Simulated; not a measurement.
# Angle-resolved view of monolayer PbBiIO2, part 2 of 4

Wanted: the bands by layer, the work function or ionisation potential, and valence spectra of monolayer PbBiIO2. Spin–orbit coupling is left out of the bands unless a step names it.

DFT, LDA, plane-wave PAW, default files, scalar-relativistic.

So far, gap on the k-mesh (eV): step 2 (the crystal that the slab is cut from) 1.67.

### Step 3. Relaxing the atoms

System of this step: BiPbIO2. The cell holds 5 atoms: 1 I, 1 Bi, 2 O and 1 Pb. Cell: a = 4.073 Å, b = 4.073 Å, c = 19.634 Å, α = 90.0°, β = 90.0°, γ = 90.0°. It derives from BiPbIO2. How the cell was made: sheets cut from a layered crystal; 1 sheet. Regions: L1, 1 atom (1 I); L2, 1 atom (1 Bi); L3, 2 atoms (2 O); rest, 1 atom (1 Pb). Vacuum lies along c.

Levels and vacuum steps follow bond lengths, so the atoms are relaxed first. A dipole correction cancels the field between unlike faces. A dispersion term is on. Its parameters are those fitted for PBE, a rough choice beside LDA, which binds strongly by itself.

File input.yaml:

```yaml
crystal:
  lattice:
    - [4.073462, 0.0, 0.0]
    - [0.0, 4.073462, 0.0]
    - [0.0, 0.0, 19.6339473151]
  atoms:
    - { symbol: I, position: [0.5, 0.5, 0.61800855] }
    - { symbol: Bi, position: [0.0, 0.0, 0.505490324] }
    - { symbol: O, position: [0.5, 0.0, 0.450483849] }
    - { symbol: O, position: [0.0, 0.5, 0.450483849] }
    - { symbol: Pb, position: [0.5, 0.5, 0.38199145] }
kpoints:
  mp_grid: { grid: [6, 6, 1] }
scf:
  occupations: { method: fermi_dirac, width: 0.02 }
  n_extra_bands: 8
hamiltonian:
  xc: lda
  pseudopotentials: { kind: paw }
  dispersion: d3bj
output:
  forces: true
  write_potential: true
  volumetric_format: []
efield:
  axis: 3
  dipole_correction: true
relax:
  f_tol: 0.03
  max_steps: 45
```

On the command line:

```console
dft run input.yaml --threads 2 --pin off --max-ram 4096MiB --backend cpu --events-out ev --progress --plain --runs-dir out
```

Numbers of over 12 decimals in the logs are rounded to 6 here.

The log of the run:

```text
Warning: the engine holds no damping parameters fitted to this dispersion correction and functional, so the run takes those fitted to pbe (hamiltonian.dispersion, under Limitations)
[...]
Crystal: 5 atoms, lattice volume = 325.788 Å³
Basis set: ecut = 420 eV, 6393 PW (Γ)
Bands: 37, of which v1, the nominal top of the filled ones, is band 29 counted from 1 (28 counted from 0)
Symmetry: 8 space group operations
[...]
k-points: 10 of 36
[...]
SCF iter   1: F=—  HF=-32154.841444 eV  |F-HF|=—  |Δ(HF+E_count)|=         —  Δρ=8.45e-3  dr2=2.91e-1  ethr=1.77e-3  p=-0.362 e·Å  D=-2.01e-1 V/Å  ΔV_dip=3.95 eV  dr2_dipole=1.20e-2  V_vac-E_F(+/−)=6.42/2.47 eV  ⟨swp⟩=8.5  Hψ=1883  notcnv=0
efield: sawtooth ramp at fractional position 0.9500 (placed from the atoms, in the widest stretch of the axis that holds none; the zero of the levels goes with the place), width 0.1000; the density the first Hamiltonian is built on has a dipole p = -0.362 e·Å; the dipole correction subtracts the counter field D = -2.01e-1 V/Å, which shifts the + side's vacuum level by +3.95 eV against the − side's; the planar-averaged density in the ramp window peaks in size at 3.7e-5 e/Å³
[...]
SCF iter   2: F=—  HF=-32154.865421 eV  |F-HF|=—  |Δ(HF+E_count)|=   2.40e-2  Δρ=9.15e-3  dr2=9.03e-1  ethr=5.02e-4  p=-0.417 e·Å  D=-2.31e-1 V/Å  ΔV_dip=4.54 eV  dr2_dipole=2.42e-1  V_vac-E_F(+/−)=6.58/2.04 eV  ⟨swp⟩=3.1  Hψ=740  notcnv=0  defer=17  recentre
[...]
SCF iter   7: F=-32154.786564 eV  HF=-32154.786573 eV  |F-HF|=8.76e-6  |Δ(HF+E_count)|=   1.04e-6  Δρ=1.50e-5  dr2=8.03e-6  ethr=3.88e-8  p=-0.380 e·Å  D=-2.11e-1 V/Å  ΔV_dip=4.14 eV  dr2_dipole=6.02e-6  V_vac-E_F(+/−)=6.32/2.18 eV  ⟨swp⟩=11.8  Hψ=3353  notcnv=0
SCF 1 converged in 7 iterations: F = -32154.786564 eV  dr2 = 8.03e-6
[...]
relax step   1: F+E_penalty+E_count = -32154.78656381 eV  Δ(F+E_penalty+E_count) = +0.000e0 eV  max|allowed force component| = 2.542e0 eV/Å  Δτ_max = 0.0000 Å  (7 SCF iters, dr2 threshold 2.25e-5 eV, accepted)
[...]
iter 1 solved again at ethr=1.58e-3 eV; its pass at ethr=3.10e-3 eV (dr2=9.17e-1 eV) is discarded
SCF iter   1: F=—  HF=-32155.499280 eV  |F-HF|=—  |Δ(HF+E_count)|=         —  Δρ=6.79e-3  dr2=9.24e-1  ethr=1.58e-3  p=-0.380 e·Å  D=-2.11e-1 V/Å  ΔV_dip=4.14 eV  dr2_dipole=3.35e-1  V_vac-E_F(+/−)=6.39/2.24 eV  ⟨swp⟩=1.0  Hψ=1684  notcnv=0  defer=3
efield: sawtooth ramp at fractional position 0.9500 (handed on by an earlier solve), width 0.1000; the density the first Hamiltonian is built on has a dipole p = -0.380 e·Å; the dipole correction subtracts the counter field D = -2.11e-1 V/Å, which shifts the + side's vacuum level by +4.14 eV against the − side's; the planar-averaged density in the ramp window peaks in size at 8.4e-6 e/Å³
[...]
SCF iter   2: F=—  HF=-32155.478940 eV  |F-HF|=—  |Δ(HF+E_count)|=   2.03e-2  Δρ=8.50e-3  dr2=9.82e-1  ethr=1.58e-3  p=-0.084 e·Å  D=-4.64e-2 V/Å  ΔV_dip=0.91 eV  dr2_dipole=3.12e-1  V_vac-E_F(+/−)=5.27/4.36 eV  ⟨swp⟩=5.4  Hψ=822  notcnv=0  defer=12
[...]
SCF iter   6: F=-32155.302875 eV  HF=-32155.302926 eV  |F-HF|=5.15e-5  |Δ(HF+E_count)|=   4.48e-5  Δρ=9.02e-5  dr2=5.35e-5  ethr=1.72e-7  p=-0.227 e·Å  D=-1.26e-1 V/Å  ΔV_dip=2.48 eV  dr2_dipole=1.49e-5  V_vac-E_F(+/−)=5.80/3.32 eV  ⟨swp⟩=12.2  Hψ=3810  notcnv=0
SCF 2 converged in 6 iterations: F = -32155.302875 eV  dr2 = 5.35e-5
relax step   2: F+E_penalty+E_count = -32155.30287453 eV  Δ(F+E_penalty+E_count) = -5.163e-1 eV  max|allowed force component| = 9.153e-1 eV/Å  Δτ_max = 0.1993 Å  (6 SCF iters, dr2 threshold 1.00e-4 eV, accepted)
[...]
SCF iter   6: F=-32155.462433 eV  HF=-32155.462459 eV  |F-HF|=2.63e-5  |Δ(HF+E_count)|=   8.79e-7  Δρ=8.38e-5  dr2=2.70e-5  ethr=9.03e-8  p=-0.210 e·Å  D=-1.17e-1 V/Å  ΔV_dip=2.29 eV  dr2_dipole=5.08e-6  V_vac-E_F(+/−)=5.84/3.55 eV  ⟨swp⟩=13.5  Hψ=3856  notcnv=0
SCF 3 converged in 6 iterations: F = -32155.462433 eV  dr2 = 2.70e-5
relax step   3: F+E_penalty+E_count = -32155.46243252 eV  Δ(F+E_penalty+E_count) = -1.596e-1 eV  max|allowed force component| = 2.720e-1 eV/Å  Δτ_max = 0.1951 Å  (6 SCF iters, dr2 threshold 5.24e-5 eV, accepted)
[...]
relax step   4: F+E_penalty+E_count = -32155.47579204 eV  Δ(F+E_penalty+E_count) = -1.336e-2 eV  max|allowed force component| = 5.773e-2 eV/Å  Δτ_max = 0.0899 Å  (6 SCF iters, dr2 threshold 6.53e-6 eV, accepted)
SCF iter   1: F=—  HF=-32155.476455 eV  |F-HF|=—  |Δ(HF+E_count)|=         —  Δρ=2.87e-4  dr2=4.03e-4  ethr=7.18e-6  p=-0.204 e·Å  D=-1.13e-1 V/Å  ΔV_dip=2.22 eV  dr2_dipole=7.98e-6  V_vac-E_F(+/−)=5.87/3.64 eV  ⟨swp⟩=3.1  Hψ=849  notcnv=0  defer=20
[...]
SCF iter   7: F=-32155.476458 eV  HF=-32155.476458 eV  |F-HF|=6.10e-9  |Δ(HF+E_count)|=   2.14e-8  Δρ=2.18e-6  dr2=1.39e-8  ethr=1.72e-10  p=-0.204 e·Å  D=-1.13e-1 V/Å  ΔV_dip=2.22 eV  dr2_dipole=3.44e-10  V_vac-E_F(+/−)=5.87/3.65 eV  ⟨swp⟩=10.1  Hψ=2601  notcnv=0
SCF 5 converged in 7 iterations: F = -32155.476458 eV  dr2 = 1.39e-8
relax step   5: F+E_penalty+E_count = -32155.47645762 eV  Δ(F+E_penalty+E_count) = -6.656e-4 eV  max|allowed force component| = 1.293e-2 eV/Å  Δτ_max = 0.0140 Å  (7 SCF iters, accepted)
NSCF: frozen V_eff on 10 k-points
the band table was solved once a step of the walk had ended and its energy, with any forces and stress, was formed, with the checks that follow a solve (2117 applications of the Hamiltonian). They found nothing against the state; the energy, forces and stress were not computed again (output.eigenvalues in the input reference)
WARN: The output density's exchange-correlation potential varies sharply where the density is thin. Do not read a vacuum level from v_tot or v_xc, or from such a field of the output density. On a cell that repeats whose density bears no net charge and no dipole along the vacuum's axis use v_es (v_loc + v_h of the components); under efield.dipole_correction with no amplitude use v_es + v_field, which holds any externa [...]
SCF converged after 7 iterations
Free energy (F): -32155.476458 eV
[...]
Internal energy: -32155.476458 eV  (E = F + TS)
E sigma→0 (E₀):  -32155.476458 eV
Fermi energy:    -0.039716 eV
Dipole field:    D = -0.113184 V/Å  (p = -0.203779 e·Å, saw-weighted, corrected)
Work function:   Φ+ = 5.8693 eV   Φ− = 3.6470 eV
Levels:          The Fermi level and band energies are counted from a zero that moves with the ramp; work functions are not
[...]
--- Forces (eV/Å), atoms counted from 1 ---
  atom   1  I      0.00000000     0.00000000     0.00103177
  atom   2  Bi     0.00000000     0.00000000    -0.01321107
  atom   3  O     -0.00000000     0.00000000     0.00359339
  atom   4  O      0.00000000     0.00000000     0.00359339
  atom   5  Pb     0.00000000     0.00000000     0.00359459
  max |Σ_I F_I| component: 1.40e-3 eV/Å
--- Band table (eV; the first three rows and the last of 10) ---
  k-point 0: bands = [... 25 lower, -2.1027, -1.4485, -1.3778, -1.3778, 0.7740, 1.2311, 3.7753, 3.8399, ... 4 higher]
  k-point 1: bands = [... 25 lower, -2.1247, -1.5861, -1.3897, -1.2670, 1.6171, 1.7374, 3.2650, 3.7712, ... 4 higher]
  k-point 2: bands = [... 25 lower, -2.1176, -1.4524, -1.3232, -1.0143, 2.3045, 2.8258, 3.2305, 3.3173, ... 4 higher]
  k-point 9: bands = [... 25 lower, -2.7067, -2.2933, -2.0367, -1.2605, 2.1070, 2.1070, 3.2922, 4.2830, ... 4 higher]
--- Relaxed structure (5 steps of the walk, 5 accepted, 0 SCFs on fresh bases) ---
  F+E_penalty+E_count = -32155.47645762 eV   max|allowed force component| = 1.293e-2 eV/Å
  atoms:
    - { symbol: I, position: [0.5, 0.5, 0.597627] }
    - { symbol: Bi, position: [0, 0.0, 0.511233] }
    - { symbol: O, position: [0.5, 0.0, 0.451343] }
    - { symbol: O, position: [0, 0.5, 0.451343] }
    - { symbol: Pb, position: [0.5, 0.5, 0.394911] }
```

The job ended after 23 s (2 threads of Arm Neoverse V2, shared host; peak memory 0.53 GiB; 45 s of CPU time).

The steps of the relaxation:

```csv
step,energy less that of the first step (eV),largest force component (eV/Å)
1,0.0000,2.5417
2,-0.5163,0.9153
3,-0.6759,0.2720
4,-0.6892,0.0577
5,-0.6899,0.0129
```

The run keeps the 8 symmetry operations that it works with, so distortions that break them were not tested.

The atoms that moved most (Å):

```csv
atom,dx,dy,dz,length
I1,0.000,0.000,-0.400,0.400
Pb5,0.000,0.000,0.254,0.254
Bi2,0.000,0.000,0.113,0.113
O3,0.000,0.000,0.017,0.017
O4,0.000,0.000,0.017,0.017
```

Final coordinates:

```xyz
5
Lattice="4.0735 0.0000 0.0000 0.0000 4.0735 0.0000 0.0000 0.0000 19.6339" Properties=species:S:1:pos:R:3
I     2.0367    2.0367   11.7338
Bi    0.0000    0.0000   10.0375
O     2.0367    0.0000    8.8617
O     0.0000    2.0367    8.8617
Pb    2.0367    2.0367    7.7537
```

Numbers from this step:

```
free energy                                                         : -32155.4765 eV
Fermi energy                                                        : -0.03972 eV
gap on the k-mesh                                                   : 1.641 eV
ionisation potential, upper face                                    : 6.697 eV
upper vacuum level less the lowest empty level (Kohn–Sham affinity) : 5.055 eV
ionisation potential, lower face                                    : 4.475 eV
```

The relaxation ends 138 meV an atom lower, with a largest force component of 0.013 eV/Å.

### Step 4. Bands by layer

The main run: bands along the zone's path, the projected DOS and the planar potential.

File input.yaml:

```yaml
crystal:
  lattice:
    - [4.073462, 0.0, 0.0]
    - [0.0, 4.073462, 0.0]
    - [0.0, 0.0, 19.6339473151]
  atoms:
    - { symbol: I, position: [0.5, 0.5, 0.5976269243] }
    - { symbol: Bi, position: [0.0, 0.0, 0.5112333116] }
    - { symbol: O, position: [0.5, 0.0, 0.4513434786] }
    - { symbol: O, position: [0.0, 0.5, 0.4513434786] }
    - { symbol: Pb, position: [0.5, 0.5, 0.3949108289] }
kpoints:
  mp_grid: { grid: [6, 6, 1] }
scf:
  occupations: { method: fermi_dirac, width: 0.02 }
  n_extra_bands: 8
hamiltonian:
  xc: lda
  pseudopotentials: { kind: paw }
output:
  forces: true
  write_potential: true
  volumetric_format: []
  efg: { contact_densities: true }
  dos:
    projected: true
    de: 0.05
    e_range: [-30, 12]
    method: { smearing: { sigma: 0.12, scheme: gaussian } }
  eigenstates:
    kpoints:
      - [0.5, 0.5, 0.0]
      - [0.475, 0.475, 0.0]
      - [0.45, 0.45, 0.0]
      - [0.425, 0.425, 0.0]
      - [0.4, 0.4, 0.0]
      - [0.375, 0.375, 0.0]
      # [... 40 more points ...]
      - [0.5, 0.42857143, 0.0]
      - [0.5, 0.46428571, 0.0]
    e_range: [-8.0, 6.0]
    unfold:
      supercell_matrix: [[1, 0, 0], [0, 1, 0], [0, 0, 1]]
      layers:
        axis: 3
        edges: [0.178263, 0.429989, 0.477987, 0.522013, 0.570011, 0.821737]
efield:
  axis: 3
  dipole_correction: true
```

The log of the run:

```text
[...]
Crystal: 5 atoms, lattice volume = 325.788 Å³
Basis set: ecut = 420 eV, 6393 PW (Γ)
Bands: 37, of which v1, the nominal top of the filled ones, is band 29 counted from 1 (28 counted from 0)
Symmetry: 8 space group operations
[...]
k-points: 10 of 36
[...]
SCF iter   1: F=—  HF=-32154.479630 eV  |F-HF|=—  |Δ(HF+E_count)|=         —  Δρ=7.22e-3  dr2=2.41e-1  ethr=1.77e-3  p=-0.271 e·Å  D=-1.51e-1 V/Å  ΔV_dip=2.96 eV  dr2_dipole=4.38e-2  V_vac-E_F(+/−)=6.24/3.28 eV  ⟨swp⟩=9.8  Hψ=1974  notcnv=0  defer=1
[...]
SCF iter   8: F=-32154.427125 eV  HF=-32154.427125 eV  |F-HF|=3.10e-9  |Δ(HF+E_count)|=   7.44e-8  Δρ=3.89e-6  dr2=5.20e-8  ethr=1.72e-10  p=-0.204 e·Å  D=-1.13e-1 V/Å  ΔV_dip=2.22 eV  dr2_dipole=1.75e-9  V_vac-E_F(+/−)=5.87/3.65 eV  ⟨swp⟩=19.9  Hψ=3631  notcnv=0
SCF 1 converged in 8 iterations: F = -32154.427125 eV  dr2 = 5.20e-8
[...]
efield: sawtooth ramp at fractional position 0.9463 (kept from the solve that this one continues, or follows in the run), width 0.1000; the density the first Hamiltonian is built on has a dipole p = -0.204 e·Å; the dipole correction subtracts the counter field D = -1.13e-1 V/Å, which shifts the + side's vacuum level by +2.22 eV against the − side's; the planar-averaged density in the ramp window peaks in size at 3.8e-6 e/Å³
[...]
SCF converged after 8 iterations
Free energy (F): -32154.427125 eV
[...]
Internal energy: -32154.427125 eV  (E = F + TS)
E sigma→0 (E₀):  -32154.427125 eV
Fermi energy:    -0.031340 eV
Dipole field:    D = -0.113210 V/Å  (p = -0.203825 e·Å, saw-weighted, corrected)
Work function:   Φ+ = 5.8695 eV   Φ− = 3.6467 eV
[...]
--- Forces (eV/Å), atoms counted from 1 ---
  atom   1  I     -0.00000000     0.00000000     0.10165103
  atom   2  Bi     0.00000000     0.00000000     0.00238269
  atom   3  O      0.00000000     0.00000000    -0.01464836
  atom   4  O      0.00000000     0.00000000    -0.01464836
  atom   5  Pb    -0.00000000     0.00000000    -0.07614336
  max |Σ_I F_I| component: 1.41e-3 eV/Å
[...]
atom   1  I  V_zz =   -11.974342   η = 0.0000   by run symmetry: allowed
            electrostatic potential = -8881.069453 V   contact ρ = 1597659.486492 e/Å³
  atom   2  Bi V_zz =    -5.495846   η = 0.0000   by run symmetry: allowed
            electrostatic potential = -17818.270326 V   contact ρ = 17837927.139402 e/Å³
  atom   3  O  V_zz =    +2.526564   η = 0.8787   by run symmetry: allowed
            electrostatic potential = -614.873507 V   contact ρ = 2127.467713 e/Å³
  atom   4  O  V_zz =    +2.526564   η = 0.8787   by run symmetry: allowed
            electrostatic potential = -614.873507 V   contact ρ = 2127.467713 e/Å³
  atom   5  Pb V_zz =   -13.472559   η = 0.0000   by run symmetry: allowed
            electrostatic potential = -17468.163866 V   contact ρ = 16469074.331832 e/Å³
--- Band table (eV; the first three rows and the last of 10) ---
  k-point 0: bands = [... 25 lower, -2.0943, -1.4401, -1.3694, -1.3694, 0.7824, 1.2395, 3.7788, 3.8483, ... 4 higher]
  k-point 1: bands = [... 25 lower, -2.1164, -1.5778, -1.3813, -1.2586, 1.6255, 1.7458, 3.2734, 3.7796, ... 4 higher]
  k-point 2: bands = [... 25 lower, -2.1092, -1.4440, -1.3148, -1.0059, 2.3129, 2.8342, 3.2389, 3.3258, ... 4 higher]
  k-point 9: bands = [... 25 lower, -2.6983, -2.2849, -2.0283, -1.2521, 2.1154, 2.1154, 3.3006, 4.2915, ... 4 higher]
```

The job ended after 37 s (2 threads; peak memory 0.74 GiB).

Numbers from this step:

```
free energy                                    : -32154.4271 eV
Fermi energy                                   : -0.03134 eV
share of occupied states in no projected shell : 0.0039 of the occupied states in the window
```

A(k,E), total over k along the path and E. Zero: valence-band maximum.

Ten even steps from '0' (0.0 eV⁻¹) to '9' (5.9 eV⁻¹), each cell a mean:
```
334544455100000222100000145333
222333455556765430000123321222
222234321132122336899954322222
000221211100000012311122233100
543000012000000044222220000245
001222223430003420000001222210
000000000024342000000000000000
000000000000100000000000000000
000000000000000000000000000000
000000000000000000012100000000
222001224445654467654454211222
111355554443334322223455644111
577876555433332222210012245775
655300000257787520000000145556
000122134310000256532236732100
222223410000000001243341000122
111222221000000000147632111101
443200002232222354320023333344
000112222223443100000000000000
000000000000000000000000000000
000000000122222100000000000000
000000012100000122100000000000
```
Columns: k along the path (Å⁻¹) from 0 to 2.63; rows upwards: E (eV) from -6.87 to 5.67.

A(k,E), top over k along the path and E. Zero: valence-band maximum.

Ten even steps from '0' (0.00 eV⁻¹) to '9' (2.05 eV⁻¹), each cell a mean:
```
111111100000000000000000111111
111111121111221110000011100111
222111111010001113444421111122
000010000100000011100011011000
221000000000000011000000000122
000111111210001200000000000100
000000000012121000000000000000
000000000000100000000000000000
000000000000000000000000000000
000000000000000000024300000000
332102434557987689986696312333
001476666664345432222246864100
134543333322222211100000144421
764100000000000100000000012567
000000011000000011111111110000
000011100000000000110000000000
000100000000000000011100000000
111000000000000000000011111111
000000000000000000000000000000
000000000000000000000000000000
000000000000000000000000000000
000000000000000000000000000000
```
Columns: k along the path (Å⁻¹) from 0 to 2.63; rows upwards: E (eV) from -6.87 to 5.67.

A(k,E), middle over k along the path and E. Zero: valence-band maximum.

Values in eV⁻¹, 12 rows by 16 columns, each cell a mean:
```
0.23 0.29 0.32 0.33 0.37 0.25 0.28 0.23 0.15 0.04 0.02 0.04 0.14 0.22 0.24 0.23
0.12 0.10 0.20 0.18 0.18 0.25 0.24 0.31 0.37 0.50 0.54 0.52 0.34 0.25 0.12 0.12
0.31 0.27 0.11 0.11 0.14 0.03 0.01 0.01 0.09 0.10 0.05 0.05 0.09 0.09 0.23 0.30
0.01 0.01 0.05 0.06 0.02 0.09 0.12 0.12 0.03 0.00 0.00 0.00 0.01 0.03 0.02 0.01
0.00 0.00 0.00 0.00 0.00 0.01 0.01 0.01 0.00 0.00 0.00 0.00 0.00 0.00 0.00 0.00
0.03 0.03 0.02 0.07 0.12 0.13 0.10 0.10 0.13 0.16 0.13 0.10 0.06 0.03 0.03 0.03
0.13 0.18 0.25 0.23 0.19 0.18 0.22 0.21 0.14 0.10 0.10 0.12 0.16 0.17 0.17 0.13
0.14 0.14 0.07 0.03 0.16 0.29 0.31 0.31 0.28 0.18 0.10 0.07 0.14 0.23 0.14 0.14
0.07 0.10 0.22 0.29 0.09 0.01 0.01 0.01 0.02 0.14 0.30 0.30 0.17 0.05 0.09 0.07
0.38 0.35 0.21 0.13 0.22 0.22 0.25 0.26 0.25 0.24 0.22 0.22 0.30 0.33 0.32 0.38
0.01 0.01 0.03 0.06 0.05 0.04 0.03 0.03 0.01 0.01 0.00 0.00 0.01 0.01 0.01 0.01
0.00 0.00 0.00 0.01 0.05 0.06 0.06 0.06 0.06 0.05 0.01 0.00 0.00 0.00 0.00 0.00
```
Columns: k along the path (Å⁻¹) from 0 to 2.63; rows upwards: E (eV) from -6.87 to 5.67.

A(k,E), bottom over k along the path and E. Zero: valence-band maximum.

Values in eV⁻¹, 12 rows by 16 columns, each cell a mean:
```
0.81 0.92 0.94 1.01 1.38 0.56 0.43 0.48 0.75 0.30 0.05 0.06 0.25 0.80 0.75 0.82
0.12 0.38 0.98 0.78 0.24 0.33 0.41 0.44 0.44 0.70 0.74 0.72 0.72 0.68 0.41 0.12
0.84 0.69 0.22 0.35 0.68 0.15 0.02 0.05 0.56 0.72 0.66 0.64 0.49 0.28 0.61 0.82
0.03 0.03 0.09 0.10 0.06 0.55 0.71 0.68 0.18 0.02 0.02 0.02 0.04 0.08 0.04 0.03
0.01 0.01 0.01 0.01 0.01 0.01 0.02 0.02 0.01 0.01 0.01 0.01 0.01 0.01 0.01 0.01
0.09 0.06 0.02 0.06 0.15 0.22 0.19 0.19 0.21 0.21 0.14 0.11 0.11 0.06 0.07 0.09
0.30 0.47 0.62 0.55 0.38 0.22 0.23 0.22 0.22 0.31 0.39 0.43 0.44 0.46 0.48 0.29
0.56 0.39 0.16 0.05 0.29 0.48 0.48 0.49 0.45 0.34 0.22 0.17 0.28 0.43 0.38 0.56
0.12 0.19 0.36 0.47 0.15 0.02 0.01 0.01 0.03 0.18 0.38 0.41 0.26 0.10 0.15 0.12
0.39 0.36 0.24 0.16 0.24 0.26 0.28 0.30 0.30 0.29 0.27 0.26 0.34 0.39 0.35 0.39
0.01 0.01 0.04 0.08 0.08 0.06 0.07 0.05 0.03 0.01 0.01 0.01 0.01 0.01 0.01 0.01
0.00 0.00 0.00 0.07 0.53 0.58 0.50 0.55 0.64 0.50 0.06 0.01 0.00 0.00 0.00 0.00
```
Columns: k along the path (Å⁻¹) from 0 to 2.63; rows upwards: E (eV) from -6.87 to 5.67.

Peaks of A(k,E) at the labelled points: for each region the eleven nearest the zero at most, each over 6 % of that point's highest, and the highest may be left out; weight and spread sum the levels within three half widths or 0.3 eV, so near peaks share levels. Peaks of the spectral function, the first 40 of 104 rows:

```csv
point,weight on,E (eV),A (1/eV),weight near the peak,rms spread of levels (eV)
M,total,-4.13,12.72,2,0
M,total,-3.27,6.439,1,0
M,total,-1.87,16.58,3,0.021
M,total,-1.43,6.761,2,0.128
M,total,-1.17,6.716,2,0.128
M,total,-0.39,6.437,1,0
M,total,2.97,12.53,2,0
M,total,4.17,6.272,1,0
M,total,5.15,12.76,2,0
M,top,-4.13,1.671,0.262,0
M,top,-3.27,0.711,0.109,0
M,top,-1.89,7.137,1.198,0.012
M,top,-0.39,3.013,0.472,0
M,top,2.97,1.949,0.311,0
M,top,4.17,2.329,0.374,0
M,top,5.15,1.686,0.264,0
M,middle,-4.13,2.861,0.451,0
M,middle,-3.27,0.385,0.059,0
M,middle,-1.85,0.955,0.18,0.023
M,middle,-1.43,0.421,0.113,0.128
M,middle,-1.17,0.346,0.113,0.128
M,middle,-0.39,0.229,0.035,0
M,middle,2.97,1.998,0.319,0
M,middle,4.17,0.76,0.121,0
M,middle,5.15,1.574,0.247,0
M,bottom,-4.13,2.841,0.447,0
M,bottom,-3.27,0.699,0.107,0
M,bottom,-1.85,4.021,0.733,0.021
M,bottom,-1.43,0.601,0.182,0.128
M,bottom,-1.17,0.691,0.182,0.128
M,bottom,-0.39,0.664,0.102,0
M,bottom,2.97,5.588,0.893,0
M,bottom,5.15,5.437,0.851,0
Γ,total,-6.07,6.354,1,0
Γ,total,-4.67,12.68,2,0
Γ,total,-2.03,13.02,3,0.079
Γ,total,-1.85,7.376,3,0.079
Γ,total,-1.23,6.541,1,0
Γ,total,-0.51,14.98,3,0.033
Γ,total,1.65,6.369,1,0
```

(Part 2 of 4 ends here.)

[Logs are printed without paths, hosts, clocks, repeated set-up lines and the standing remarks that a program may print on its own settings, such as how far it seeks lower states.]

[Hosts, paths, dates, database ids (printed as entryN), source tags and the programs' standing remarks are cut or masked in the printed files.]

[Maps of the electrostatic potential energy from the program leave out the sawtooth potential of an applied field or a dipole correction, so their vacuum need not be flat; work functions include it.]
